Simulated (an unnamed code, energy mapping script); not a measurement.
## EuZn2As2: energy mapping under PBE

Aim: the exchange couplings of EuZn2As2 from the energies of a few collinear orders, and the ordering temperature that they give.

Program: the unnamed code. Level of theory: PBE; plane waves, collinear spin, no spin–orbit coupling. Results are calculated unless marked as measured.

In doubt: warnings of the run leave room for a lower electronic state (steps 3, 5), so energies may not be the lowest and differences between runs may mislead.

## (1) Starting point

The structure is trigonal, space group P-3m1 (No. 164). Conventional cell: a = 4.207 Å, b = 4.207 Å, c = 7.088 Å, α = 90.00°, β = 90.00°, γ = 120.00°. Eu has 6 As at 3.08 Å nearest. Nearest to Zn lie 4 As at 2.53 to 2.59 Å. Nearest to As lie 4 Zn at 2.53 to 2.59 Å and 3 Eu at 3.08 Å. Farther neighbours are not listed.

Coordinates:

```cif
data_structure
_symmetry_space_group_name_H-M 'P 1'
_symmetry_Int_Tables_number 1
_cell_length_a 4.2070
_cell_length_b 4.2070
_cell_length_c 7.0876
_cell_angle_alpha 90.000
_cell_angle_beta 90.000
_cell_angle_gamma 120.000
_cell_volume 108.64
loop_
_atom_site_label
_atom_site_type_symbol
_atom_site_fract_x
_atom_site_fract_y
_atom_site_fract_z
_atom_site_occupancy
Eu1 Eu 0.00000 0.00000 0.00000 1
Zn2 Zn 0.66667 0.33333 0.36751 1
Zn3 Zn 0.33333 0.66667 0.63249 1
As4 As 0.66667 0.33333 0.73305 1
As5 As 0.33333 0.66667 0.26695 1
```

The cell comes from a database of computed structures, and need not be the one that the compound takes in experiment.

A plain semilocal functional is the cheapest rung. It tends to spread open shells too far.

## (2) Run 1 (parallel; cell A, 10 atoms)

Each cell gets its own parallel run on the same mesh, so that most of the mesh error cancels in the differences.

input.yaml

```yaml
crystal:
  lattice:
    - [-4.207007071, 0.0, 0.0]
    - [0.0, 0.0, -7.087597453]
    - [1.0e-09, -7.286749994, 0.0]
  atoms:
    - { symbol: Eu, position: [0.5, 0.0, 0.5], spin: 7.0 }
    - { symbol: Eu, position: [0.0, 0.0, 0.0], spin: 7.0 }
    - { symbol: Zn, position: [0.0, 0.63249327, 0.333333334] }
    - { symbol: Zn, position: [0.499999999, 0.63249327, 0.833333334] }
    - { symbol: Zn, position: [0.500000001, 0.36750673, 0.166666666] }
    - { symbol: Zn, position: [0.0, 0.36750673, 0.666666666] }
    - { symbol: As, position: [0.0, 0.26694687, 0.333333334] }
    - { symbol: As, position: [0.499999999, 0.26694687, 0.833333334] }
    - { symbol: As, position: [0.500000001, 0.73305313, 0.166666666] }
    - { symbol: As, position: [0.0, 0.73305313, 0.666666666] }
magnetization:
  spin_polarized: true
kpoints:
  mp_grid: { grid: [7, 5, 4] }
hamiltonian:
  xc: pbe
scf:
  occupations: { method: fermi_dirac, width: 0.1 }
output:
  eigenvalues: true
```

The run is started by

```bash
> dft run input.yaml --threads 4 --pin off --max-ram 8192MiB --backend cpu --events-out ev --progress --plain --runs-dir out
```

Numbers of over 12 decimals in the logs are rounded to 6 here.

What it wrote:

```text
Engine: dft, aarch64-unknown-linux-gnu
Pseudopotentials: kind: paw
Pseudopotential: Eu, paw, valence charge 17, recommended cutoff 420 eV (normal), Eu.paw
Pseudopotential: Zn, paw, valence charge 12, recommended cutoff 420 eV (normal), Zn.paw
Pseudopotential: As, paw, valence charge 15, recommended cutoff 420 eV (normal), As.paw
Functional definition: PBE
  parameter kappa = 0.804
  parameter beta = 0.066725
  exchange = pbe_x(kappa = kappa, mu = beta*pi^2/3)
  correlation = pbe_c(beta = beta)
Crystal: 10 atoms, lattice volume = 217.273 Å³
Basis set: ecut = 420 eV, 4205 PW (Γ)
Bands: 94, of which v1, the nominal top of the filled ones, is band 71 counted from 1 (70 counted from 0)
Symmetry: 8 space group operations
Space group: P-3m1 (ITA 164), of the structure as read, at distance tolerance 6.0e-5 Å
Magnetic group: BNS 164.85 (UNI 1315), of the structure as read, at distance tolerance 6.0e-5 Å
k-points: 44 of 140
Non-local potential: Eu, projectors of the file, l = 0: 3, l = 1: 2, l = 2: 2, l = 3: 3
Non-local potential: Zn, projectors of the file, l = 0: 2, l = 1: 2, l = 2: 3, l = 3: 1
Non-local potential: As, projectors of the file, l = 0: 2, l = 1: 2, l = 2: 3, l = 3: 1
PAW form: soft (Blöchl's): semilocal exchange-correlation on the pseudo side does not see the compensation charge
PAW one-centre angular grid: Eu, 590 points (default); XC on 64 Gauss nodes
PAW one-centre angular grid: Zn, 590 points (default); XC on 64 Gauss nodes
PAW one-centre angular grid: As, 590 points (default); XC on 64 Gauss nodes
Initial density: superposition of atomic densities (chi_scale 0.1, normalization cell)
Starting moments: Σ|m| = 14 μB on 2 of 10 sites
Initial wavefunctions: pseudopotential atomic-orbital guess
Functional: x = pbe(κ = 0.804, μ = 0.219515), c = pbe(β = 0.066725)
SCF iter   1: F=—  HF=-50240.576491 eV  |F-HF|=—  |Δ(HF+E_count)|=         —  Δρ=3.40e-2 (↑3.40e-2 ↓2.41e-2)  dr2=9.63e0  dr2_m=7.57e-1  M=13.857 μB ∫|m|=14.137 μB  β_m=0.30  ethr=3.10e-3  ⟨swp⟩=6.0  Hψ=32667  notcnv=0  defer=5
Mixer restart at iter 1: flushing history
preconditioner: auto → Kerker (q_TF=auto, 2.542 Å⁻¹)  [metal: Δε(μ)=0.037 eV  Ē_g=10.062 eV  σ=0.100 eV  W_gap=0.09  n_scr=66 (ndim 8)  ℏωp=24.9 eV  f_vac=0.010  D(μ)=6.89/eV (n_scr^D=46)]
spin=Collinear: Kerker preconditioning applied to the charge; magnetization (m = ρ↑ − ρ↓) channel mixes plain (no charge-response kernel on spin).
SCF iter   2: F=—  HF=-50240.219093 eV  |F-HF|=—  |Δ(HF+E_count)|=   3.57e-1  Δρ=2.16e-2 (↑2.16e-2 ↓1.58e-2)  dr2=4.73e0  dr2_m=3.23e-1  M=13.830 μB ∫|m|=14.114 μB  β_m=0.46  ethr=3.10e-3  ⟨swp⟩=2.8  Hψ=14757  notcnv=0  defer=506
SCF iter   3: F=—  HF=-50240.310894 eV  |F-HF|=—  |Δ(HF+E_count)|=   9.18e-2  Δρ=1.26e-2 (↑1.26e-2 ↓7.78e-3)  dr2=1.86e0  dr2_m=7.43e-2  M=13.863 μB ∫|m|=14.178 μB  β_m=0.51  ethr=3.10e-3  ⟨swp⟩=2.8  Hψ=11107  notcnv=0  defer=474
SCF iter   4: F=—  HF=-50240.477770 eV  |F-HF|=—  |Δ(HF+E_count)|=   1.67e-1  Δρ=4.97e-3 (↑4.97e-3 ↓3.30e-3)  dr2=2.80e-1  dr2_m=6.18e-3  M=13.899 μB ∫|m|=14.246 μB  β_m=0.69  ethr=1.31e-3  ⟨swp⟩=3.3  Hψ=14818  notcnv=0  defer=509
SCF iter   5: F=—  HF=-50240.540802 eV  |F-HF|=—  |Δ(HF+E_count)|=   6.30e-2  Δρ=2.16e-3 (↑2.16e-3 ↓1.87e-3)  dr2=5.41e-2  dr2_m=3.09e-3  M=13.907 μB ∫|m|=14.236 μB  β_m=0.71  ethr=1.97e-4  ⟨swp⟩=3.2  Hψ=17734  notcnv=0  defer=733
SCF iter   6: F=—  HF=-50240.517179 eV  |F-HF|=—  |Δ(HF+E_count)|=   2.36e-2  Δρ=8.44e-4 (↑7.79e-4 ↓8.44e-4)  dr2=1.39e-2  dr2_m=1.49e-4  M=13.909 μB ∫|m|=14.222 μB  β_m=0.86  ethr=3.81e-5  ⟨swp⟩=3.0  Hψ=15412  notcnv=0  defer=732
SCF iter   7: F=—  HF=-50240.519844 eV  |F-HF|=—  |Δ(HF+E_count)|=   2.67e-3  Δρ=1.22e-3 (↑1.22e-3 ↓5.50e-4)  dr2=4.98e-3  dr2_m=5.04e-4  M=13.902 μB ∫|m|=14.202 μB  β_m=0.76  ethr=9.78e-6  ⟨swp⟩=2.0  Hψ=15177  notcnv=0  defer=732
SCF iter   8: F=—  HF=-50240.520448 eV  |F-HF|=—  |Δ(HF+E_count)|=   6.03e-4  Δρ=6.05e-4 (↑6.05e-4 ↓2.89e-4)  dr2=1.47e-3  dr2_m=1.35e-4  M=13.900 μB ∫|m|=14.198 μB  β_m=0.88  ethr=3.50e-6  ⟨swp⟩=2.0  Hψ=15673  notcnv=0  defer=732
SCF iter   9: F=—  HF=-50240.521474 eV  |F-HF|=—  |Δ(HF+E_count)|=   1.03e-3  Δρ=2.03e-4 (↑2.03e-4 ↓1.82e-4)  dr2=3.40e-4  dr2_m=6.75e-7  M=13.898 μB ∫|m|=14.195 μB  β_m=0.94  ethr=1.04e-6  ⟨swp⟩=2.0  Hψ=15111  notcnv=0  defer=732
SCF iter  10: F=—  HF=-50240.521551 eV  |F-HF|=—  |Δ(HF+E_count)|=   7.73e-5  Δρ=8.14e-5 (↑8.14e-5 ↓5.80e-5)  dr2=7.04e-5  dr2_m=1.57e-6  M=13.898 μB ∫|m|=14.196 μB  β_m=0.97  ethr=2.40e-7  ⟨swp⟩=2.0  Hψ=11995  notcnv=0  defer=732
SCF iter  11: F=—  HF=-50240.521580 eV  |F-HF|=—  |Δ(HF+E_count)|=   2.93e-5  Δρ=9.18e-5 (↑9.18e-5 ↓5.54e-5)  dr2=3.22e-5  dr2_m=2.52e-6  M=13.898 μB ∫|m|=14.196 μB  β_m=0.86  ethr=4.96e-8  ⟨swp⟩=2.2  Hψ=14666  notcnv=0  defer=732
SCF iter  12: F=—  HF=-50240.521582 eV  |F-HF|=—  |Δ(HF+E_count)|=   1.95e-6  Δρ=2.88e-5 (↑2.88e-5 ↓1.04e-5)  dr2=4.58e-6  dr2_m=3.46e-7  M=13.898 μB ∫|m|=14.196 μB  β_m=0.93  ethr=2.27e-8  ⟨swp⟩=2.0  Hψ=13235  notcnv=0  defer=732
SCF iter  13: F=—  HF=-50240.521586 eV  |F-HF|=—  |Δ(HF+E_count)|=   3.21e-6  Δρ=1.73e-5 (↑1.73e-5 ↓1.01e-5)  dr2=2.08e-6  dr2_m=7.70e-8  M=13.898 μB ∫|m|=14.197 μB  β_m=0.85  ethr=3.23e-9  ⟨swp⟩=2.0  Hψ=12742  notcnv=0  defer=732
SCF iter  14: F=—  HF=-50240.521586 eV  |F-HF|=—  |Δ(HF+E_count)|=   5.16e-8  Δρ=8.67e-6 (↑8.67e-6 ↓2.22e-6)  dr2=4.28e-7  dr2_m=2.98e-8  M=13.898 μB ∫|m|=14.196 μB  β_m=0.79  ethr=1.46e-9  ⟨swp⟩=2.0  Hψ=12078  notcnv=0  defer=732
SCF iter  15: F=—  HF=-50240.521586 eV  |F-HF|=—  |Δ(HF+E_count)|=   4.12e-8  Δρ=2.82e-6 (↑2.82e-6 ↓1.30e-6)  dr2=2.54e-8  dr2_m=2.84e-9  M=13.898 μB ∫|m|=14.196 μB  β_m=0.89  ethr=3.01e-10  ⟨swp⟩=2.0  Hψ=14593  notcnv=0  defer=732
SCF iter  16: F=-50240.521586 eV  HF=-50240.521586 eV  |F-HF|=6.39e-9  |Δ(HF+E_count)|=   2.13e-8  Δρ=6.31e-7 (↑6.31e-7 ↓6.04e-7)  dr2=5.97e-9  dr2_m=6.58e-11  M=13.898 μB ∫|m|=14.196 μB  ethr=1.79e-11  ⟨swp⟩=9.8  Hψ=35969  notcnv=0
SCF 1 converged in 16 iterations: F = -50240.521586 eV  dr2 = 5.97e-9
  greatest PAW one-centre occupation: 1.000 electrons in one spin orbital (limit 2), on the Eu atom at site 1 (counted from 0), in its partial waves of l = 0
SCF converged after 16 iterations
Magnetization: 13.8981 μB (77.9490 up, 64.0510 down)
Absolute magnetization: 14.1985 μB (∫|ρ↑−ρ↓|, with the PAW one-centre terms)
Spin contamination: 0.0521 ħ² per cell (⟨S²⟩ above its minimum at these occupations)
Per-site moments (μB) at R_I (Å): [(6.754388, 1.270028), (6.754388, 1.270028), (0.000390727, 1.044172), (0.000390727, 1.044172), (0.000390727, 1.044172), (0.000390727, 1.044172), (-0.023707, 1.044172), (-0.023707, 1.044172), (-0.023707, 1.044172), (-0.023707, 1.044172)]
Free energy (F): -50240.521586 eV
Harris-Foulkes:  -50240.521586 eV  (|F-HF|=6.39e-9)
Internal energy: -50240.397652 eV  (E = F + TS)
E sigma→0 (E₀):  -50240.459619 eV
Entropy (-TS):   -0.123934 eV (-12.393 meV/atom)
Fermi energy:    11.048634 eV
--- Per-component energies (eV) ---
  E_band       = -738.683344
  E_kinetic    = 1648.516879
  E_local      = -17526.965984  (includes V_loc(G=0)·N_el)
  E_nonlocal   = 708.891480
  E_hartree    = 8231.632062
  E_xc         = -1226.058654
  E_vxc        = -938.650957  (∫ρ·V_xc dr)
  E_paw        = -27421.717961  (= ΣΔE_a)
  E_vpaw       = -1093.743687  (= ΣTr[D̂ρ^β])
  E_aug_tail   = -0.001289  (compensation charges beyond the density's cutoff)
  E_ewald      = -14654.694186
  E_smearing   = -0.123934  (= −TS)
  E_closure    = 0.000000  (closes the sum)
  Σ components = -50240.521586   (vs F -50240.521586, Δ=0.00e0)
--- Band table (eV; the first three rows and the last of 88) ---
  k-point 0 ↑: bands = [... 67 lower, 10.5510, 10.5657, 10.5660, 10.5834, 10.5857, 10.6328, 10.6380, 10.6823, ... 19 higher]
  k-point 1 ↑: bands = [... 67 lower, 10.5571, 10.5626, 10.5713, 10.5815, 10.5931, 10.6331, 10.6361, 10.6755, ... 19 higher]
  k-point 2 ↑: bands = [... 67 lower, 10.5616, 10.5616, 10.5616, 10.5942, 10.5942, 10.6185, 10.6185, 10.6822, ... 19 higher]
  k-point 43 ↓: bands = [... 67 lower, 12.6873, 13.0059, 13.1086, 13.4986, 13.7990, 14.6126, 14.8343, 14.9221, ... 19 higher]
```

Elapsed: 55 s, on 4 threads of Arm Neoverse V1, shared host; peak memory 1.6 GiB; 3.6 min of CPU time.

Spin moment in the sphere by atom:

```
atom  spin moment in the sphere (μB)
 Eu1                            6.75
 Eu2                            6.75
 Zn3                            0.00
 Zn4                            0.00
 Zn5                            0.00
 Zn6                            0.00
 As7                           -0.02
 As8                           -0.02
 As9                           -0.02
As10                           -0.02
```

The run ends ferromagnetic.

## (3) Order 2: compensated +−, cell A of 10 atoms

This order reverses 4 of the 6 neighbours at 4.21 Å, 0 of the 2 neighbours at 7.09 Å and 4 of the 6 neighbours at 7.29 Å, counted for an average magnetic atom.

Edit input.yaml of step 2 so:

```diff
@@ -7,3 +7,3 @@
     - { symbol: Eu, position: [0.5, 0.0, 0.5], spin: 7.0 }
-    - { symbol: Eu, position: [0.0, 0.0, 0.0], spin: 7.0 }
+    - { symbol: Eu, position: [0.0, 0.0, 0.0], spin: -7.0 }
     - { symbol: Zn, position: [0.0, 0.63249327, 0.333333334] }
```

What it wrote:

```text
[...]
Crystal: 10 atoms, lattice volume = 217.273 Å³
Basis set: ecut = 420 eV, 4205 PW (Γ)
Bands: 94, of which v1, the nominal top of the filled ones, is band 71 counted from 1 (70 counted from 0)
Symmetry: 4 space group operations
[...]
k-points: 44 of 140
[...]
Starting moments: Σ|m| = 14 μB on 2 of 10 sites
Starting magnetic order: antiferromagnet; a translation exchanges its spin sublattices: spin-degenerate at every k-point
[...]
SCF iter   1: F=—  HF=-50240.491515 eV  |F-HF|=—  |Δ(HF+E_count)|=         —  Δρ=2.96e-2 (↑2.96e-2 ↓2.96e-2)  dr2=9.55e0  dr2_m=7.71e-1  M=0.000 μB ∫|m|=13.796 μB  β_m=0.30  ethr=3.10e-3  ⟨swp⟩=6.0  Hψ=16638  notcnv=0  defer=8
[...]
SCF iter  16: F=-50240.485740 eV  HF=-50240.485740 eV  |F-HF|=2.43e-8  |Δ(HF+E_count)|=   8.46e-9  Δρ=2.35e-6 (↑2.35e-6 ↓2.35e-6)  dr2=2.89e-8  dr2_m=4.91e-9  M=0.000 μB ∫|m|=13.967 μB  ethr=1.40e-11  ⟨swp⟩=10.7  Hψ=18755  notcnv=0
SCF 1 converged in 16 iterations: F = -50240.485740 eV  dr2 = 2.89e-8
[...]
WARN: an SCF from ferromagnetic starting moments (-7.00, -7.00, 0.00, 0.00, 0.00, 0.00, 0.00, 0.00, 0.00, 0.00 Bohr magnetons, atom by atom) was not made, by what the run has read of turns of its moments that order reads lower: the deck asks for what bars it, or types moments that do (magnetization.spin_polarized, in the input reference, names some of the keys), or the run goes by scf.lower_state_search: light, the default, which as a rule tries one only behind a close that has lost an order of both signs, or on which an open d or half-filled 4f shell of a PAW file has lost a moment that was set nearer to Hund's than to what is left; [rest of the remark cut]
SCF converged after 16 iterations
Magnetization: 0.0000 μB (71.0000 up, 71.0000 down)
Absolute magnetization: 13.9711 μB (∫|ρ↑−ρ↓|, with the PAW one-centre terms)
[...]
Per-site moments (μB) at R_I (Å): [(6.740048, 1.270028), (-6.740048, 1.270028), (0.00156744, 1.044172), (-0.00156744, 1.044172), (-0.00156744, 1.044172), (0.00156744, 1.044172), (-0.00404446, 1.044172), (0.00404446, 1.044172), (0.00404446, 1.044172), (-0.00404446, 1.044172)]
Free energy (F): -50240.485740 eV
[...]
Internal energy: -50240.349846 eV  (E = F + TS)
E sigma→0 (E₀):  -50240.417793 eV
Entropy (-TS):   -0.135893 eV (-13.589 meV/atom)
Fermi energy:    11.077769 eV
[...]
--- Band table (eV; the first three rows and the last of 88) ---
  k-point 0 ↑: bands = [... 67 lower, 10.6645, 10.7717, 10.9404, 10.9633, 10.9838, 11.1316, 11.2815, 12.2910, ... 19 higher]
  k-point 1 ↑: bands = [... 67 lower, 10.6690, 10.6830, 10.7710, 10.8287, 11.1070, 11.7312, 11.8812, 12.7448, ... 19 higher]
  k-point 2 ↑: bands = [... 67 lower, 10.6470, 10.6674, 10.7370, 10.7554, 11.4131, 11.7383, 12.3756, 12.6919, ... 19 higher]
  k-point 43 ↓: bands = [... 67 lower, 10.6309, 10.6563, 10.6714, 10.7014, 11.5051, 11.7239, 12.4067, 12.6615, ... 19 higher]
```

Elapsed: 41 s, on 4 threads; peak memory 1.5 GiB; 2.7 min of CPU time.

Spin moment in the sphere by atom:

| atom | spin moment in the sphere (μB) |
| --- | --- |
| Eu1 | 6.74 |
| Eu2 | -6.74 |
| Zn3 | 0.00 |
| Zn4 | 0.00 |
| Zn5 | 0.00 |
| Zn6 | 0.00 |
| As7 | 0.00 |
| As8 | 0.00 |
| As9 | 0.00 |
| As10 | 0.00 |

The run ends antiferromagnetic, 20.91 meV a magnetic atom above the parallel order of its cell (energies taken at zero occupation width, not the printed F).

## (4) Order 3: parallel, cell B of 10 atoms

The parallel order again, as the reference for this cell.

This run holds the same structure in another cell (b 7.088 → 7.287 Å, c 7.287 → 8.242 Å, α 90.0 → 116.2°, β 90.0 → 104.8°).

input.yaml

```yaml
crystal:
  lattice:
    - [-4.207007071, 0.0, 0.0]
    - [-1.0e-09, 7.286749994, 0.0]
    - [2.103503536, -3.643374997, -7.087597453]
  atoms:
    - { symbol: Eu, position: [0.0, 0.0, 0.0], spin: 7.0 }
    - { symbol: Eu, position: [0.5, 0.5, 0.0], spin: 7.0 }
    - { symbol: Zn, position: [0.316246634, 0.982913302, 0.63249327] }
    - { symbol: Zn, position: [0.816246635, 0.482913302, 0.63249327] }
    - { symbol: Zn, position: [0.683753366, 0.017086698, 0.36750673] }
    - { symbol: Zn, position: [0.183753365, 0.517086698, 0.36750673] }
    - { symbol: As, position: [0.133473434, 0.800140101, 0.26694687] }
    - { symbol: As, position: [0.633473435, 0.300140102, 0.26694687] }
    - { symbol: As, position: [0.866526565, 0.199859898, 0.73305313] }
    - { symbol: As, position: [0.366526565, 0.699859898, 0.73305313] }
magnetization:
  spin_polarized: true
kpoints:
  mp_grid: { grid: [8, 5, 8] }
hamiltonian:
  xc: pbe
scf:
  occupations: { method: fermi_dirac, width: 0.1 }
output:
  eigenvalues: true
```

What it wrote:

```text
[...]
Crystal: 10 atoms, lattice volume = 217.273 Å³
Basis set: ecut = 420 eV, 4197 PW (Γ)
Bands: 94, of which v1, the nominal top of the filled ones, is band 71 counted from 1 (70 counted from 0)
Symmetry: 8 space group operations
[...]
k-points: 93 of 320
[...]
Starting moments: Σ|m| = 14 μB on 2 of 10 sites
[...]
k-point 0 ↑: bands = [... 67 lower, 10.5768, 10.5768, 10.5941, 10.5982, 10.6065, 10.6491, 10.7358, 10.7868, ... 19 higher]
  k-point 1 ↑: bands = [... 67 lower, 10.5774, 10.5775, 10.5935, 10.5955, 10.5981, 10.6491, 10.6551, 10.6759, ... 19 higher]
  k-point 2 ↑: bands = [... 67 lower, 10.5727, 10.5790, 10.5791, 10.5944, 10.5976, 10.6070, 10.6491, 10.6492, ... 19 higher]
  k-point 92 ↓: bands = [... 67 lower, 12.6839, 13.0013, 13.4123, 13.6590, 14.2656, 14.7476, 14.8682, 15.0273, ... 19 higher]
[key lines of the parts left out:]
SCF converged after 16 iterations
Magnetization: 13.9151 μB (77.9575 up, 64.0425 down)
Free energy (F): -50240.520447 eV
Fermi energy:    11.062468 eV
```

It took 1.8 min on 4 threads; peak memory 2.5 GiB; 7.1 min of CPU time.

The run ends ferromagnetic. For each magnetic atom its energy differs from the parallel run of the first cell by 0.20 meV, an error that one common reference would have brought in.

## (5) Run 4 (compensated +−; cell B, 10 atoms)

This order reverses 4 of the 6 neighbours at 4.21 Å, 2 of the 2 neighbours at 7.09 Å and 4 of the 6 neighbours at 7.29 Å, counted for an average magnetic atom.

Edit input.yaml of step 4 so:

```diff
@@ -7,3 +7,3 @@
     - { symbol: Eu, position: [0.0, 0.0, 0.0], spin: 7.0 }
-    - { symbol: Eu, position: [0.5, 0.5, 0.0], spin: 7.0 }
+    - { symbol: Eu, position: [0.5, 0.5, 0.0], spin: -7.0 }
     - { symbol: Zn, position: [0.316246634, 0.982913302, 0.63249327] }
```

What it wrote:

```text
[...]
Crystal: 10 atoms, lattice volume = 217.273 Å³
Basis set: ecut = 420 eV, 4197 PW (Γ)
Bands: 94, of which v1, the nominal top of the filled ones, is band 71 counted from 1 (70 counted from 0)
Symmetry: 4 space group operations
[...]
k-points: 93 of 320
[...]
Starting moments: Σ|m| = 14 μB on 2 of 10 sites
[...]
k-point 0 ↑: bands = [... 67 lower, 10.7061, 10.7713, 10.9665, 11.0098, 11.1362, 11.1488, 11.2993, 12.0861, ... 19 higher]
  k-point 1 ↑: bands = [... 67 lower, 10.6719, 10.7000, 10.9158, 10.9575, 10.9934, 11.1886, 11.7502, 12.2999, ... 19 higher]
  k-point 2 ↑: bands = [... 67 lower, 10.6413, 10.6879, 10.8273, 10.8590, 10.9014, 11.1129, 12.0629, 12.6738, ... 19 higher]
  k-point 92 ↓: bands = [... 67 lower, 10.6417, 10.6564, 10.6743, 10.6955, 11.2119, 11.2904, 12.4927, 12.5780, ... 19 higher]
[key lines of the parts left out:]
SCF converged after 16 iterations
Magnetization: -0.0000 μB (71.0000 up, 71.0000 down)
Free energy (F): -50240.484448 eV
Fermi energy:    11.092316 eV
```

It took 1.8 min on 4 threads; peak memory 2.6 GiB; 7.2 min of CPU time.

The run ends antiferromagnetic, 20.72 meV a magnetic atom above the parallel order of its cell (energies taken at zero occupation width, not the printed F).

(Continued in part 2 of 2.)

[Logs and program files are shortened in this print: banners, set-up blocks, solver, clock and traceback lines can be left out without a mark of their own.]

[Logs are printed without paths, hosts, clocks, repeated set-up lines and the standing remarks that a program may print on its own settings, such as how far it seeks lower states.]

[Hosts, paths, dates, database ids (printed as entryN), source tags and the programs' standing remarks are cut or masked in the printed files.]

[Where a cell is said to come from a database of computed structures, the database is the Materials Project.]
